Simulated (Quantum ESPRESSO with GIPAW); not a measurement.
# 17O: structure against shift in 14 solids

All values are calculated: GIPAW with PBEsol, plane-wave PAW files from pslibrary 1.0.0 recipes, without spin-orbit coupling and without the macroscopic shape term, which differs by a few ppm between crystals (Quantum ESPRESSO with GIPAW, a patched development version). 

Some cells are computed entries of the Materials Project and may be hypothetical forms.

One O site from each crystal (a cation's neighbours lie within 1.2 to 1.3 times its shortest bond, with room for larger anions, an anion's are the cations that count it, and covalent partners count by their radii):

```tsv
crystal	space group	surroundings	neighbours	mean bond (Å)	σ_iso (ppm)	span (ppm)
Li2O	Pnma	bound to Li9	9	2.072	194.9	8.7
Li2O	R-3m	bound to Li8	8	2.144	175.7	7.7
ZrP2H2O6	P-3	non-bridging on P	2	1.805	54.9	238.5
HfO2	Pnma	bound to Hf4	4	2.104	-38.7	104.5
HfO2	P2_12_12	bound to Hf4	4	2.162	-43.4	83.3
HfO2	P4_2/nmc	bound to Hf4	4	2.212	-110.4	111.6
HfO2	P4_2/mnm	bound to Hf3	3	2.079	-112.7	218.7
LiTaO3	R3c	bound to Ta2Li2	4	2.082	-117.4	320.0
LiTaO3	P4/mbm	bound to Ta2Li4	6	2.513	-133.6	290.1
KTaO3	Pm-3m	bound to Ta2K4	6	2.545	-180.3	357.4
K2MoO4	C2/m	bound to MoK4	5	2.624	-291.3	272.2
La2O3	P-3m1	bound to La6	6	2.726	-388.0	101.4
```

Ranges by kind of site: Hf4: -110.4 to -38.7 ppm (3 sites).

The 2 sites bound only to light s- and p-block cations (Li, Na, Be, Mg, Al) are more shielded, by 331 ppm on average, than the 6 bound only to K, Ca, Sc, Ti or their heavier kin, whose low empty d states feed the paramagnetic term.

**Question.** Estimate the values for two more sites:

```tsv
crystal	space group	surroundings	neighbours	mean bond (Å)
HfO2	Pbca	bound to Hf4	4	2.177
HfO2	Fm-3m	bound to Hf4	4	2.157
```

Calculated:

```tsv
crystal	space group	surroundings	neighbours	mean bond (Å)	σ_iso (ppm)	span (ppm)
HfO2	Pbca	bound to Hf4	4	2.177	-70.0	131.2
HfO2	Fm-3m	bound to Hf4	4	2.157	-131.5	0.0
```

HfO2 (Pbca) lies inside the range of the 3 listed sites of the same kind. HfO2 (Fm-3m) lies 21 ppm outside the range of the 3 listed sites of the same kind.

Wall times in the study that this comes from, which may hold more runs than are used here (PBEsol), on shared hosts:

| program | run | formula | atoms | k-mesh | cutoff | hardware | runs | wall time |
| --- | --- | --- | --- | --- | --- | --- | --- | --- |
| Quantum ESPRESSO's pw.x | SCF | various | 3 to 12 | 4×4×3 to 7×7×7 | 55 Ry to 85 Ry | 4 MPI ranks of Arm Neoverse V1 | 7 | 9.2 s to 3.8 min each |
| Quantum ESPRESSO's gipaw.x | NMR shieldings | various | 3 to 12 | 4×4×3 to 7×7×7 | 55 Ry to 85 Ry | 4 MPI ranks of Arm Neoverse V1 | 7 | 33 s to 19 min each |
| Quantum ESPRESSO's pw.x | SCF | LiTaO3 | 10 | 5×5×7 | 55 Ry | 4 MPI ranks of AMD EPYC 9R45 (Zen 5) | 1 | 83 s |
| Quantum ESPRESSO's gipaw.x | NMR shieldings | LiTaO3 | 10 | 5×5×7 | 55 Ry | 4 MPI ranks of AMD EPYC 9R45 (Zen 5) | 1 | 8.7 min |
| Quantum ESPRESSO's pw.x | SCF | LiTaO3; HfO2 | 3 to 24 | 4×2×4 to 7×7×7 | 55 Ry | 4 MPI ranks of Arm Neoverse V2 | 3 | 11 s to 3.3 min each |
| Quantum ESPRESSO's gipaw.x | NMR shieldings | LiTaO3; HfO2 | 3 to 24 | 4×2×4 to 7×7×7 | 55 Ry | 4 MPI ranks of Arm Neoverse V2 | 4 | 37 s to 26 min each |
| Quantum ESPRESSO's pw.x | SCF | Li2O | 12 | 4×6×4 | 55 Ry | 4 MPI ranks of Intel Xeon 6975P-C (Granite Rapids) | 1 | 43 s |
| Quantum ESPRESSO's gipaw.x | NMR shieldings | Li2O | 12 | 4×6×4 | 55 Ry | 4 MPI ranks of Intel Xeon 6975P-C (Granite Rapids) | 1 | 6.2 min |
| Quantum ESPRESSO's gipaw.x | NMR shieldings | K2MoO4 | 14 | 3×3×2 | 55 Ry | 8 MPI ranks of AMD EPYC 7B13 (Zen 3) | 1 | 10 min |
| Quantum ESPRESSO | SCF | HfO2 | 6 | 5×5×4 | 55 Ry | 4 MPI ranks of Arm Neoverse V2 | 1 | 28 s |

Each time is that of one step. Some steps read the files of earlier runs, which need not all be listed here.

[Logs are printed without paths, hosts, clocks, repeated set-up lines and the standing remarks that a program may print on its own settings, such as how far it seeks lower states.]

[Hosts, paths, dates, database ids (printed as entryN), source tags and the programs' standing remarks are cut or masked in the printed files.]

[This study's Quantum ESPRESSO runs used a patched development version (8.0dev).]
